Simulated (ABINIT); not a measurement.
# PbI2 (P-3m1): G0W0 with ABINIT, start to end, part 3 of 3

How does a plane-wave GW calculation on PbI2 (P-3m1) run from the first input to the gap?

ABINIT 10.8.3; PBE and many-body steps on it, plane waves. Known limits of the many-body steps: not at the basis limit; no spin-orbit coupling; coarse k mesh.

So far. Step 4 (Empty states on the mesh, 3×3×2 mesh, 166 bands): On this mesh the gap is 2.234 eV. Step 5 (Screening, 3×3×2 mesh, 152 bands, screening to 106.1 eV): Local fields lower ε∞ by 19 %. On a Γ-centred mesh this coarse the value itself is usually too large, while a short band sum pulls it down.

**6. Self-energy, 3×3×2 mesh, 152 bands, screening to 106.1 eV**

The self-energy is evaluated for the states that the input lists, and the levels follow from it, in one-shot runs by the linearised quasiparticle equation.

This step: G0W0 on PBE, plane waves, norm-conserving pseudopotentials.

Input file run.abi:

```
acell 3*1.0 Angstrom
rprim 
  4.554999999978 0.000000000005 0.000000000000
  -2.277499999993 3.944745714217 0.000000000000
  0.000000000000 0.000000000000 6.977000000000
ntypat 2
znucl 82 53
natom 3
typat 1 2 2
xred 
  0.000000000000 0.000000000000 0.000000000000
  0.333333333333 0.666666666667 0.265000000000
  0.666666666667 0.333333333333 0.735000000000
pp_dirpath "pseudos"
pseudos "Pb.upf, I.upf"
ecut 34
ngkpt 3 3 2
nshiftk 1
shiftk 0 0 0
kptopt 1
chksymbreak 0
istwfk *1
occopt 1
irdwfk 1
optdriver 4
nband 152
gwcalctyp 0
ecutsigx 34
symsigma 1
nkptgw 2
kptgw 
  0.0000000000 0.0000000000 0.5000000000
  0.0000000000 0.0000000000 0.0000000000
bdgw 
  34 39
  34 39
ecuteps 3.9
irdscr 1
ppmodel 1
indata_prefix "in"
outdata_prefix "out"
tmpdata_prefix "tmp"
```

Started as:

```console
OMP_NUM_THREADS=1 mpirun -n 8 abinit run.abi > log
```

Numbers of over 12 decimals in the logs are rounded to 6 here.

Log:

```text
.Version 10.8.3 of ABINIT. v10.8.2 released Aug 2026.

 Symmetries : space group P-3 m 1 (#164); Bravais hP (primitive hexag.)
[... echo of the input left out ...]
== DATASET  1 ==================================================================
-   mpi_nproc: 8, omp_nthreads: 1 (-1 if OMP is not activated)

--- !DatasetInfo
iteration_state: {dtset: 1, }
dimensions: {natom: 3, nkpt: 6, mband: 152, nsppol: 1, nspinor: 1, nspden: 1, mpw: 8051, }
cutoff_energies: {ecut:  34.0, pawecutdg:  -1.0, }
electrons: {nelect:   7.20000000E+01, charge:   0.00000000E+00, occopt:   1.00000000E+00, tsmear:   1.00000000E-02, }

 SIGMA: Calculation of the GW corrections

 Based on a program developped by R.W. Godby, V. Olevano, G. Onida, and L. Reining.
 Incorporated in ABINIT by V. Olevano, G.-M. Rignanese, and M. Torrent.
.Using double precision arithmetic ; gwpc =  8

[... cell and pseudopotentials left out ...]
--------------------------------------------------------------------------------

 ==== K-mesh for the wavefunctions ====
 Number of points in the irreducible wedge :     6
[... list of points left out ...]
 Together with 12 symmetry operations and time-reversal symmetry
 yields    18 points in the full Brillouin Zone.

 ==== Q-mesh for screening function ====
 Number of points in the irreducible wedge :     6
[... list of points left out ...]
 Together with 12 symmetry operations and time-reversal symmetry
 yields    18 points in the full Brillouin Zone.

 vcoul_init : cutoff-mode = AUXILIARY_FUNCTION
 q-points for optical limit:   1
     1)      0.000010    0.000020    0.000030
 setmesh: FFT mesh size selected  =    40x   40x   72
          total number of points  =       115200

 Number of electrons calculated from density =   72.0000; Expected =   72.0000
 average of density, n =  0.085106
 r_s =    1.4103
 omega_plasma =   28.1407 [eV]

 === KS Band Gaps ===
  >>>> For spin  1
   Minimum direct gap =   2.2338 [eV], located at k-point      :   0.0000  0.0000  0.5000
   Fundamental gap    =   2.2338 [eV], Top of valence bands at :   0.0000  0.0000  0.5000
                                       Bottom of conduction at :   0.0000  0.0000  0.5000
 SIGMA fundamental parameters:
 PLASMON POLE MODEL  1
 number of plane-waves for SigmaX                 8051
 number of plane-waves for SigmaC and W            299
 number of plane-waves for wavefunctions          8051
 number of bands                                   152
 number of independent spin polarizations            1
 number of spinorial components                      1
 number of k-points in IBZ                           6
 number of q-points in IBZ                           6
 number of symmetry operations                      12
 number of k-points in BZ                           18
 number of q-points in BZ                           18
 number of frequencies for dSigma/dE                 9
 frequency step for dSigma/dE [eV]                0.25
 number of omega for Sigma on real axis              0
 max omega for Sigma on real axis  [eV]           0.00
 zcut for avoiding poles [eV]                     0.10

 EPSILON^-1 parameters (SCR file):
 dimension of the eps^-1 matrix on file            299
 dimension of the eps^-1 matrix used               299
 number of plane-waves for wavefunctions          8051
 number of bands                                   152
 number of q-points in IBZ                           6
 number of frequencies                               2
 number of real frequencies                          1
 number of imag frequencies                          1

 matrix elements of self-energy operator (all in [eV])

 Perturbative Calculation

--- !SelfEnergy_ee
iteration_state: {dtset: 1, }
kpoint     : [   0.000,    0.000,    0.500, ]
spin       : 1
KS_gap     :    2.234
QP_gap     :    3.007
Delta_QP_KS:    0.773
data: !SigmaeeData |
     Band     E0 <VxcDFT>   SigX SigC(E0)      Z dSigC/dE  Sig(E)    E-E0       E
       34   3.214 -13.619 -16.284   2.039   0.798  -0.253 -14.118  -0.500   2.714
       35   3.214 -13.619 -16.284   2.039   0.798  -0.253 -14.118  -0.500   2.714
       36   3.966 -13.941 -15.803   1.468   0.805  -0.242 -14.258  -0.318   3.648
       37   6.200  -9.978  -6.277  -3.150   0.826  -0.210  -9.523   0.455   6.655
       38   7.163 -10.948  -7.106  -3.091   0.821  -0.219 -10.332   0.616   7.778
       39   7.163 -10.948  -7.106  -3.091   0.821  -0.219 -10.332   0.616   7.778

--- !SelfEnergy_ee
iteration_state: {dtset: 1, }
kpoint     : [   0.000,    0.000,    0.000, ]
spin       : 1
KS_gap     :    3.192
QP_gap     :    4.115
Delta_QP_KS:    0.923
data: !SigmaeeData |
     Band     E0 <VxcDFT>   SigX SigC(E0)      Z dSigC/dE  Sig(E)    E-E0       E
       34   3.037 -13.446 -16.192   2.084   0.797  -0.255 -13.974  -0.528   2.509
       35   3.037 -13.446 -16.192   2.084   0.797  -0.255 -13.974  -0.528   2.509
       36   3.253 -13.539 -16.051   1.959   0.797  -0.255 -13.980  -0.441   2.812
       37   6.445 -10.167  -6.467  -3.115   0.824  -0.213  -9.685   0.482   6.927
       38   7.346 -11.220  -7.300  -3.126   0.819  -0.220 -10.569   0.651   7.997
       39   7.346 -11.220  -7.300  -3.126   0.819  -0.220 -10.569   0.651   7.997

== END DATASET(S) ==============================================================
================================================================================

 -outvars: echo values of variables after computation  --------
           etotal      0.0000000000E+00
            nband         152
             nkpt           6
          spgroup         164
 [... the other variables as echoed above ...]

 Calculation completed.
```

Wall time 10 s (8 MPI ranks of Intel Xeon at 2.60GHz (Ice Lake), shared host); peak memory 1.9 GiB; 81 s of CPU time.

This step gave:

```yaml
g0w0_gap_on_the_points_computed: 3.007 eV
starting_gap_on_the_mesh: 2.234 eV
k_of_the_valence_top: 0, 0, 0.5
k_of_the_conduction_bottom: 0, 0, 0.5
z_at_the_valence_top: 0.805
z_at_the_conduction_bottom: 0.826
least_direct_g0w0_gap_on_the_computed_points: 3.007 eV
```

The gap on the mesh goes from 2.23 eV to 3.01 eV, a correction of +0.77 eV.

Limits: finite bands, cutoff and mesh; no spin-orbit coupling; coarse k mesh. v1 is the top filled band, c1 the lowest empty one. Levels before and after the correction, in eV, zero at the valence-band top of each column:

```
           conduction bottom  valence top
Kohn-Sham               2.23         0.00
     G0W0               3.01         0.00
```

|  | level | energy (eV) |
| --- | --- | --- |
| Kohn-Sham | (0 0 0.5) v3-v2 | -0.752 |
| Kohn-Sham | (0 0 0.5) v1 | 0.000 |
| Kohn-Sham | (0 0 0.5) c1 | 2.234 |
| Kohn-Sham | (0 0 0.5) c2-c3 | 3.197 |
| G0W0 | (0 0 0.5) v3-v2 | -0.934 |
| G0W0 | (0 0 0.5) v1 | 0.000 |
| G0W0 | (0 0 0.5) c1 | 3.007 |
| G0W0 | (0 0 0.5) c2-c3 | 4.130 |

**7. Where the time went**

Times are wall times on the hardware named with each run, good to a factor of about two.

```csv
step,time,share,memory (GiB)
ground state,44 s,20 %,0.87
bands along the symmetry lines,48 s,22 %,0.86
empty states on the mesh,70 s,33 %,0.71
screening,43 s,20 %,2.2
self-energy,10 s,5 %,1.9
```

**8. Results**

```json
{
 "PBE gap": "2.23 eV, direct",
 "G0W0 gap on the mesh": "3.01 eV",
 "GW settings": "3×3×2 mesh, 152 bands, screening to 106.1 eV, Godby-Needs plasmon pole",
 "known limits": "not at the basis limit; no spin-orbit coupling; coarse k mesh"
}
```

What this shows: G0W0 moves the gap on the mesh from 2.23 eV to 3.01 eV (+0.77 eV), with Z of 0.81 and 0.83 at the edges. Local fields lower the RPA ε∞ on this mesh from 7.55 to 6.09; a Γ-centred mesh this coarse tends to raise both, most where the direct gap is narrow, while a short band sum lowers them. Only 2 of the mesh's irreducible points were corrected, so a valley elsewhere could overtake. Bands and cutoff are finite, so the gap is not at the basis limit. The miss can reach some tenths of an eV and take either sign; the mesh is an error of its own. In the G0W0 run levels were corrected at 2 k points alone, so a gap called «on the mesh» is the least over those, and an edge elsewhere would be missed. The 3×3×2 mesh is coarse for this cell, which bears on the long-range parts of exchange and screening. Where an edge is built on 6p states of lead, bismuth or thallium, scalar-relativistic gaps usually stand too wide, by a few tenths to over one eV. The many-body steps are scalar-relativistic: spin-orbit coupling is not in them.

[Paths, hosts, dates, memory and timing lines, banners, echoed tables and standing remarks are left out of the program output.]

[Logs are printed without paths, hosts, clocks, repeated set-up lines and the standing remarks that a program may print on its own settings, such as how far it seeks lower states.]

[Runs of the session that timed out or met a known fault of the program may be left out.]

[Hosts, paths, dates, database ids (printed as entryN), source tags and the programs' standing remarks are cut or masked in the printed files.]

[G0W0 gaps are taken among the corrected bands and points alone; a level outside them can change the order at an edge.]

[Where the unnamed code stands beside ABINIT at settings called matched, ABINIT's density can come from a denser mesh and the files from another edition; pairs whose starting gaps differed by over 0.03 eV were left out, so agreement reads better than it is.]
